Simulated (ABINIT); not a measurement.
# Beyond one shot: WN2 (P-6m2)

Aim: iterate the self-energy on WN2 (P-6m2) and follow the gap from cycle to cycle.

Program: ABINIT 10.8.3. Level of theory: LDA and many-body steps on it, plane waves. Results are calculated unless marked as measured.

### Step 1. The structure

It takes space group P-6m2 (No. 187, hexagonal). Conventional cell: a = 2.916 Å, b = 2.916 Å, c = 3.901 Å, α = 90.00°, β = 90.00°, γ = 120.00°. W has 6 N at 2.09 Å nearest. N has 1 N at 1.42 Å and 3 W at 2.09 Å nearest. Farther neighbours and most contacts between anions are not listed.

The cell and positions are those that the Materials Project relaxed with its own functionals (PBE, PBE+U or r2SCAN), kept fixed. Spin-orbit coupling is left out unless a step names it.

### Step 2. Empty states on the mesh, 3×3×4 mesh, 35 bands

This step: ABINIT 10.8.3; DFT, LDA, plane waves, norm-conserving pseudopotentials.

The sums over transitions need many empty states on a uniform mesh; this step solves for them.

Input file run.abi:

```
acell 3*1.0 Angstrom
rprim 
  2.916411721865 -0.000000000017 0.000000000000
  -1.458205860918 2.525686639039 0.000000000000
  0.000000000000 0.000000000000 3.901108730000
ntypat 2
znucl 74 7
natom 3
typat 1 2 2
xred 
  0.666666666667 0.333333333333 0.500000000000
  0.000000000000 -0.000000000000 0.818249040000
  0.000000000000 -0.000000000000 0.181750960000
pp_dirpath "pseudos"
pseudos "W.upf, N.upf"
ecut 36
ngkpt 3 3 4
nshiftk 1
shiftk 0 0 0
kptopt 1
chksymbreak 0
iscf -2
irdden 1
istwfk *1
nband 35
nbdbuf 4
tolwfr 1e-09
nstep 60
prtvol 0
indata_prefix "in"
outdata_prefix "out"
tmpdata_prefix "tmp"
```

On the command line:

```
> OMP_NUM_THREADS=1 mpirun -n 4 abinit run.abi > log
```

Numbers of over 12 decimals in the logs are rounded to 6 here.

The program printed:

```text
.Version 10.8.3 of ABINIT. v10.8.2 released Aug 2026.

 Symmetries : space group P-6 m 2 (#187); Bravais hP (primitive hexag.)
[... echo of the input left out ...]
== DATASET  1 ==================================================================
-   mpi_nproc: 4, omp_nthreads: 1 (-1 if OMP is not activated)

--- !DatasetInfo
iteration_state: {dtset: 1, }
dimensions: {natom: 3, nkpt: 9, mband: 35, nsppol: 1, nspinor: 1, nspden: 1, mpw: 2041, }
cutoff_energies: {ecut:  36.0, pawecutdg:  -1.0, }
[...]
0.67890    0.83292    1.04649    1.05208    1.10073    1.10073    1.18769    1.41027
   1.45126    1.48976    1.48976    1.58360    1.58360    1.72212    1.72212    1.84816
   1.87715    1.88001    1.89690
 prteigrs : prtvol=0 or 1, do not print more k-points.

== END DATASET(S) ==============================================================
================================================================================

 -outvars: echo values of variables after computation  --------
            nband          35
             nkpt           9
          spgroup         187
 [... the other variables as echoed above ...]

 Calculation completed.
```

Elapsed: 6.4 s, on 4 MPI ranks of Arm Neoverse V1, shared host; peak memory 0.29 GiB; 25 s of CPU time.

Numbers from this step:

```yaml
gap: 1.260 eV
k_of_the_valence_top: 0.3333, 0.3333, 0.5
k_of_the_conduction_bottom: 0.3333, 0.3333, 0
least_direct_gap: 1.652 eV
k_points_computed: 9
lowest_point_of_the_top_converged_band_above_the_valence_top: 31.53 eV
```

On this mesh the gap is 1.260 eV.

The density comes from a self-consistent run that is not shown.

### Step 3. Screening, 3×3×4 mesh, 31 bands, screening to 106.1 eV

The RPA dielectric matrix is built and inverted for each q.

This step: RPA screening on LDA, plane waves, norm-conserving pseudopotentials.

run.abi, as its differences from that of step 2:

```diff
@@ -21,10 +21,11 @@
 chksymbreak 0
-iscf -2
-irdden 1
 istwfk *1
-nband 35
-nbdbuf 4
-tolwfr 1e-09
-nstep 60
-prtvol 0
+occopt 1
+irdwfk 1
+optdriver 3
+nband 31
+ecuteps 3.9
+inclvkb 2
+awtr 1
+symchi 1
 indata_prefix "in"
```

The program printed:

```text
.Version 10.8.3 of ABINIT. v10.8.2 released Aug 2026.

 Symmetries : space group P-6 m 2 (#187); Bravais hP (primitive hexag.)
[... echo of the input left out ...]
== DATASET  1 ==================================================================
-   mpi_nproc: 4, omp_nthreads: 1 (-1 if OMP is not activated)

--- !DatasetInfo
iteration_state: {dtset: 1, }
dimensions: {natom: 3, nkpt: 9, mband: 31, nsppol: 1, nspinor: 1, nspden: 1, mpw: 2041, }
cutoff_energies: {ecut:  36.0, pawecutdg:  -1.0, }
electrons: {nelect:   2.40000000E+01, charge:   0.00000000E+00, occopt:   1.00000000E+00, tsmear:   1.00000000E-02, }

 SCREENING: Calculation of the susceptibility and dielectric matrices

 Based on a program developped by R.W. Godby, V. Olevano, G. Onida, and L. Reining.
 Incorporated in ABINIT by V. Olevano, G.-M. Rignanese, and M. Torrent.
.Using double precision arithmetic ; gwpc =  8

[... cell and pseudopotentials left out ...]
--------------------------------------------------------------------------------

 ==== K-mesh for the wavefunctions ====
 Number of points in the irreducible wedge :     9
[... list of points left out ...]
 Together with 12 symmetry operations and time-reversal symmetry
 yields    36 points in the full Brillouin Zone.

 ==== Q-mesh for the screening function ====
 Number of points in the irreducible wedge :     9
[... list of points left out ...]
 Together with 12 symmetry operations and time-reversal symmetry
 yields    36 points in the full Brillouin Zone.

 setmesh: FFT mesh size selected  =    18x   18x   27
          total number of points  =         8748

 vcoul_init : cutoff-mode = AUXILIARY_FUNCTION
 q-points for optical limit:   1
     1)      0.000010    0.000020    0.000030

- screening: taking advantage of time-reversal symmetry
- Maximum band index for partially occupied states nbvw = 12
- Remaining bands to be divided among processors   nbcw = 19
- Number of bands treated by each node ~4

 Number of electrons calculated from density =   24.0000; Expected =   24.0000
 average of density, n =  0.123765
 r_s =    1.2448
 omega_plasma =   33.9355 [eV]

 calculating chi0 at frequencies [eV] :
  1    0.000000E+00    0.000000E+00
  2    0.000000E+00    3.393554E+01

--------------------------------------------------------------------------------
  q-point number  1        q = ( 0.000000, 0.000000, 0.000000) [r.l.u.]
--------------------------------------------------------------------------------
[... chi0 elements left out ...]
 For q-point:  0.000010 0.000020 0.000030
  dielectric constant =  17.2281
  dielectric constant without local fields =  18.5518

  Average fulfillment of the sum rule on Im[epsilon] for q-point    1 :     38.87  [%]
[... wings left out ...]
  q-point number  2        q = ( 0.333333, 0.000000, 0.000000) [r.l.u.]
--------------------------------------------------------------------------------
[... chi0 elements left out ...]
  Average fulfillment of the sum rule on Im[epsilon] for q-point    2 :     57.82  [%]

 [... 7 further q-points ...]
```

Run time: 4.4 s. Hardware: 4 MPI ranks; peak memory 0.45 GiB.

Numbers from this step:

```yaml
eps_infinity_with_local_fields_on_this_mesh_along_the_program_s_q_direction: 17.23
the_same_without_local_fields: 18.55
plasma_frequency: 33.94 eV
plane_waves_in_the_screening_matrix: 73
```

Local fields lower ε∞ by 7 %. On a Γ-centred mesh this coarse the value itself is usually too large, while a short band sum pulls it down.

### Step 4. G0W0

The self-energy is evaluated for the states that the input lists, and the levels follow from it, in one-shot runs by the linearised quasiparticle equation.

This step: G0W0 on LDA, plane waves, norm-conserving pseudopotentials.

run.abi, as its differences from that of step 3:

```diff
@@ -24,8 +24,19 @@
 irdwfk 1
-optdriver 3
+optdriver 4
 nband 31
+gwcalctyp 0
+ecutsigx 36
+symsigma 1
+nkptgw 3
+kptgw 
+  0.3333333333 0.3333333333 0.5000000000
+  0.3333333333 0.3333333333 0.0000000000
+  0.0000000000 0.0000000000 0.0000000000
+bdgw 
+  11 14
+  11 14
+  10 14
 ecuteps 3.9
-inclvkb 2
-awtr 1
-symchi 1
+irdscr 1
+ppmodel 1
 indata_prefix "in"
```

The program printed:

```text
.Version 10.8.3 of ABINIT. v10.8.2 released Aug 2026.

 Symmetries : space group P-6 m 2 (#187); Bravais hP (primitive hexag.)
[... echo of the input left out ...]
== DATASET  1 ==================================================================
-   mpi_nproc: 4, omp_nthreads: 1 (-1 if OMP is not activated)

--- !DatasetInfo
iteration_state: {dtset: 1, }
dimensions: {natom: 3, nkpt: 9, mband: 31, nsppol: 1, nspinor: 1, nspden: 1, mpw: 2041, }
cutoff_energies: {ecut:  36.0, pawecutdg:  -1.0, }
electrons: {nelect:   2.40000000E+01, charge:   0.00000000E+00, occopt:   1.00000000E+00, tsmear:   1.00000000E-02, }

 SIGMA: Calculation of the GW corrections

 Based on a program developped by R.W. Godby, V. Olevano, G. Onida, and L. Reining.
 Incorporated in ABINIT by V. Olevano, G.-M. Rignanese, and M. Torrent.
.Using double precision arithmetic ; gwpc =  8

[... cell and pseudopotentials left out ...]
--------------------------------------------------------------------------------

 ==== K-mesh for the wavefunctions ====
 Number of points in the irreducible wedge :     9
[... list of points left out ...]
 Together with 12 symmetry operations and time-reversal symmetry
 yields    36 points in the full Brillouin Zone.

 ==== Q-mesh for screening function ====
 Number of points in the irreducible wedge :     9
[... list of points left out ...]
 Together with 12 symmetry operations and time-reversal symmetry
 yields    36 points in the full Brillouin Zone.

 vcoul_init : cutoff-mode = AUXILIARY_FUNCTION
 q-points for optical limit:   1
     1)      0.000010    0.000020    0.000030
 setmesh: FFT mesh size selected  =    25x   25x   40
          total number of points  =        25000

 Number of electrons calculated from density =   24.0000; Expected =   24.0000
 average of density, n =  0.123765
 r_s =    1.2448
 omega_plasma =   33.9355 [eV]

 === KS Band Gaps ===
  >>>> For spin  1
   Minimum direct gap =   1.6519 [eV], located at k-point      :   0.3333  0.3333  0.5000
   Fundamental gap    =   1.2604 [eV], Top of valence bands at :   0.3333  0.3333  0.5000
                                       Bottom of conduction at :   0.3333  0.3333  0.0000
 SIGMA fundamental parameters:
 PLASMON POLE MODEL  1
 number of plane-waves for SigmaX                 2041
 number of plane-waves for SigmaC and W             73
 number of plane-waves for wavefunctions          2041
 number of bands                                    31
 number of independent spin polarizations            1
 number of spinorial components                      1
 number of k-points in IBZ                           9
 number of q-points in IBZ                           9
 number of symmetry operations                      12
 number of k-points in BZ                           36
 number of q-points in BZ                           36
 number of frequencies for dSigma/dE                 9
 frequency step for dSigma/dE [eV]                0.25
 number of omega for Sigma on real axis              0
 max omega for Sigma on real axis  [eV]           0.00
 zcut for avoiding poles [eV]                     0.10

 EPSILON^-1 parameters (SCR file):
 dimension of the eps^-1 matrix on file             73
 dimension of the eps^-1 matrix used                73
 number of plane-waves for wavefunctions          2041
 number of bands                                    31
 number of q-points in IBZ                           9
 number of frequencies                               2
 number of real frequencies                          1
 number of imag frequencies                          1

 matrix elements of self-energy operator (all in [eV])

 Perturbative Calculation

--- !SelfEnergy_ee
iteration_state: {dtset: 1, }
kpoint     : [   0.333,    0.333,    0.500, ]
spin       : 1
KS_gap     :    1.652
QP_gap     :    2.019
Delta_QP_KS:    0.367
data: !SigmaeeData |
     Band     E0 <VxcDFT>   SigX SigC(E0)      Z dSigC/dE  Sig(E)    E-E0       E
       11  10.580 -15.275 -17.954   3.372   0.813  -0.230 -14.712   0.563  11.142
       12  14.224 -17.990 -18.782   2.240   0.812  -0.232 -16.815   1.176  15.399
       13  15.875 -17.786 -12.303  -3.596   0.818  -0.223 -16.243   1.543  17.418
       14  16.050 -17.592 -12.518  -3.006   0.820  -0.219 -15.895   1.697  17.747

--- !SelfEnergy_ee
iteration_state: {dtset: 1, }
kpoint     : [   0.333,    0.333,    0.000, ]
spin       : 1
KS_gap     :    2.046
QP_gap     :    2.816
Delta_QP_KS:    0.771
data: !SigmaeeData |
     Band     E0 <VxcDFT>   SigX SigC(E0)      Z dSigC/dE  Sig(E)    E-E0       E
       11  12.821 -16.371 -17.254   2.129   0.819  -0.220 -15.350   1.021  13.843
       12  13.438 -17.775 -20.404   3.712   0.803  -0.246 -16.906   0.869  14.307
[...]
--- !SelfEnergy_ee
iteration_state: {dtset: 1, }
kpoint     : [   0.000,    0.000,    0.000, ]
spin       : 1
KS_gap     :    2.511
QP_gap     :    3.146
Delta_QP_KS:    0.635
data: !SigmaeeData |
     Band     E0 <VxcDFT>   SigX SigC(E0)      Z dSigC/dE  Sig(E)    E-E0       E
[...]
12  13.045 -16.557 -17.248   2.013   0.820  -0.219 -15.472   1.085  14.130
       13  15.556 -17.597 -12.717  -2.778   0.818  -0.223 -15.877   1.719  17.276
       14  15.556 -17.597 -12.717  -2.778   0.818  -0.223 -15.877   1.719  17.276

== END DATASET(S) ==============================================================
================================================================================

 -outvars: echo values of variables after computation  --------
           etotal      0.0000000000E+00
            nband          31
             nkpt           9
          spgroup         187
 [... the other variables as echoed above ...]

 Calculation completed.
```

It took 3 s on 4 MPI ranks; peak memory 0.09 GiB; 12 s of CPU time.

Numbers from this step:

```
G0W0 gap on the points computed              : 1.725 eV
starting gap on the mesh                     : 1.260 eV
k of the valence top                         : 0.3333, 0.3333, 0.5
k of the conduction bottom                   : 0.3333, 0.3333, 0
Z at the valence top                         : 0.812
Z at the conduction bottom                   : 0.821
least direct G0W0 gap on the computed points : 2.019 eV
```

The gap on the mesh goes from 1.26 eV to 1.72 eV, a correction of +0.46 eV.

### Step 5. evGW0, cycle 1

This step: evGW0 on LDA, plane waves, norm-conserving pseudopotentials.

run.abi, as its differences from that of step 4:

```diff
@@ -26,14 +26,26 @@
 nband 31
-gwcalctyp 0
+gwcalctyp 10
 ecutsigx 36
 symsigma 1
-nkptgw 3
+nkptgw 9
 kptgw 
+  0.0000000000 0.0000000000 0.0000000000
+  0.3333333333 0.0000000000 0.0000000000
+  0.3333333333 0.3333333333 0.0000000000
+  0.0000000000 0.0000000000 0.2500000000
+  0.3333333333 0.0000000000 0.2500000000
+  0.3333333333 0.3333333333 0.2500000000
+  0.0000000000 0.0000000000 0.5000000000
+  0.3333333333 0.0000000000 0.5000000000
   0.3333333333 0.3333333333 0.5000000000
-  0.3333333333 0.3333333333 0.0000000000
-  0.0000000000 0.0000000000 0.0000000000
 bdgw 
-  11 14
-  11 14
-  10 14
+  6 17
+  6 17
+  6 17
+  6 17
+  6 17
+  6 17
+  6 17
+  6 17
+  6 17
 ecuteps 3.9
```

The program printed:

```text
.Version 10.8.3 of ABINIT. v10.8.2 released Aug 2026.

 Symmetries : space group P-6 m 2 (#187); Bravais hP (primitive hexag.)
[... echo of the input left out ...]
== DATASET  1 ==================================================================
-   mpi_nproc: 4, omp_nthreads: 1 (-1 if OMP is not activated)

--- !DatasetInfo
iteration_state: {dtset: 1, }
dimensions: {natom: 3, nkpt: 9, mband: 31, nsppol: 1, nspinor: 1, nspden: 1, mpw: 2041, }
cutoff_energies: {ecut:  36.0, pawecutdg:  -1.0, }
electrons: {nelect:   2.40000000E+01, charge:   0.00000000E+00, occopt:   1.00000000E+00, tsmear:   1.00000000E-02, }

 SIGMA: Calculation of the GW corrections

 Based on a program developped by R.W. Godby, V. Olevano, G. Onida, and L. Reining.
 Incorporated in ABINIT by V. Olevano, G.-M. Rignanese, and M. Torrent.
.Using double precision arithmetic ; gwpc =  8

[... cell and pseudopotentials left out ...]
--------------------------------------------------------------------------------

 ==== K-mesh for the wavefunctions ====
 Number of points in the irreducible wedge :     9
[... list of points left out ...]
 Together with 12 symmetry operations and time-reversal symmetry
 yields    36 points in the full Brillouin Zone.

 ==== Q-mesh for screening function ====
 Number of points in the irreducible wedge :     9
[... list of points left out ...]
 Together with 12 symmetry operations and time-reversal symmetry
 yields    36 points in the full Brillouin Zone.

 vcoul_init : cutoff-mode = AUXILIARY_FUNCTION
 q-points for optical limit:   1
     1)      0.000010    0.000020    0.000030
 setmesh: FFT mesh size selected  =    25x   25x   40
          total number of points  =        25000

 Number of electrons calculated from density =   24.0000; Expected =   24.0000
[...]
spin       : 1
KS_gap     :    3.820
QP_gap     :    4.423
Delta_QP_KS:    0.603
data: !SigmaeeData |
     Band     E_DFT   <VxcDFT>   E(N-1)  <Hhartree>   SigX  SigC[E(N-1)]    Z     dSigC/dE  Sig[E(N)]  DeltaE  E(N)_pert E(N)_diago
[...]
--- !SelfEnergy_ee
iteration_state: {dtset: 1, }
kpoint     : [   0.333,    0.333,    0.500, ]
spin       : 1
KS_gap     :    1.652
QP_gap     :    2.019
Delta_QP_KS:    0.367
data: !SigmaeeData |
     Band     E_DFT   <VxcDFT>   E(N-1)  <Hhartree>   SigX  SigC[E(N-1)]    Z     dSigC/dE  Sig[E(N)]  DeltaE  E(N)_pert E(N)_diago
[...]
16    19.816   -18.994    19.816    38.810   -11.850    -4.672     0.805    -0.243   -17.005     1.989    21.806    22.288
       17    23.181   -18.914    23.181    42.096   -10.849    -5.539     0.782    -0.279   -16.939     1.975    25.156    25.708

 New Fermi energy :        6.091647E-01 Ha ,    1.657622E+01 eV

 === QP Band Gaps ===
  >>>> For spin  1
   Minimum direct gap =   2.0905 [eV], located at k-point      :   0.3333  0.3333  0.5000
   Fundamental gap    =   1.8099 [eV], Top of valence bands at :   0.3333  0.3333  0.5000
                                       Bottom of conduction at :   0.3333  0.3333  0.0000

 writing QP data on file : out_QPS

 Convergence of QP corrections
 >>>>> For spin  1 <<<<<
.  kptgw no:  1; Maximum DeltaE = (   1.085   0.000) for band index: 12
.  kptgw no:  2; Maximum DeltaE = (   0.728  -0.000) for band index: 11
.  kptgw no:  3; Maximum DeltaE = (   1.021   0.000) for band index: 11
[...]
.  kptgw no:  8; Maximum DeltaE = (   0.928   0.000) for band index: 11
.  kptgw no:  9; Maximum DeltaE = (   0.654   0.000) for band index: 10

== END DATASET(S) ==============================================================
================================================================================

 -outvars: echo values of variables after computation  --------
           etotal      0.0000000000E+00
            nband          31
             nkpt           9
          spgroup         187
 [... the other variables as echoed above ...]

 Calculation completed.
```

Wall time 9.5 s (4 MPI ranks); peak memory 0.58 GiB.

Numbers from this step:

```yaml
quasiparticle_gap_on_the_mesh: 1.810 eV
gap_of_the_density_functional_on_the_mesh: 1.260 eV
k_of_the_valence_top: 0.3333, 0.3333, 0.5
k_of_the_conduction_bottom: 0.3333, 0.3333, 0
z_at_the_valence_top: 0.812
z_at_the_conduction_bottom: 0.821
least_direct_quasiparticle_gap_on_the_computed_points: 2.091 eV
```

Against G0W0 in ABINIT (3×3×4 mesh, 31 bands, screening to 106.1 eV, Godby-Needs plasmon pole), the gap moves by +0.085 eV. This first cycle still uses the starting levels; it takes the full correction, at all points of the mesh, and its linearised value is 1.725 eV.

### Step 6. evGW0, cycle 2

The corrected levels of the last cycle go back in.

run.abi, as its differences from that of step 5:

```diff
@@ -53,2 +53,3 @@
 ppmodel 1
+irdqps 1
 indata_prefix "in"
```

The program printed:

```text
.Version 10.8.3 of ABINIT. v10.8.2 released Aug 2026.

 Symmetries : space group P-6 m 2 (#187); Bravais hP (primitive hexag.)
[... echo of the input left out ...]
== DATASET  1 ==================================================================
-   mpi_nproc: 4, omp_nthreads: 1 (-1 if OMP is not activated)

--- !DatasetInfo
iteration_state: {dtset: 1, }
dimensions: {natom: 3, nkpt: 9, mband: 31, nsppol: 1, nspinor: 1, nspden: 1, mpw: 2041, }
cutoff_energies: {ecut:  36.0, pawecutdg:  -1.0, }
[...]
.  kptgw no:  3; Maximum DeltaE = (  -0.010  -0.000) for band index: 12
[...]
.  kptgw no:  8; Maximum DeltaE = (  -0.004   0.000) for band index: 12
.  kptgw no:  9; Maximum DeltaE = (  -0.027   0.000) for band index: 12

== END DATASET(S) ==============================================================
================================================================================

 -outvars: echo values of variables after computation  --------
           etotal      0.0000000000E+00
            nband          31
             nkpt           9
          spgroup         187
 [... the other variables as echoed above ...]

 Calculation completed.
```

Wall time 9.5 s (4 MPI ranks); peak memory 0.58 GiB.

Numbers from this step:

- quasiparticle gap on the mesh: 1.739 eV
- gap of the density functional on the mesh: 1.260 eV
- k of the valence top: 0.3333, 0.3333, 0.5
- k of the conduction bottom: 0.3333, 0.3333, 0
- least direct quasiparticle gap on the computed points: 2.046 eV

Against the cycle before, the gap moves by −0.071 eV.

(Part 1 of 2 ends here.)

[Paths, hosts, dates, memory and timing lines, banners, echoed tables and standing remarks are left out of the program output.]

[Logs are printed without paths, hosts, clocks, repeated set-up lines and the standing remarks that a program may print on its own settings, such as how far it seeks lower states.]

[Runs of the session that timed out or met a known fault of the program may be left out.]

[Hosts, paths, dates, database ids (printed as entryN), source tags and the programs' standing remarks are cut or masked in the printed files.]

[G0W0 gaps are taken among the corrected bands and points alone; a level outside them can change the order at an edge.]

[Where the unnamed code stands beside ABINIT at settings called matched, ABINIT's density can come from a denser mesh and the files from another edition; pairs whose starting gaps differed by over 0.03 eV were left out, so agreement reads better than it is.]
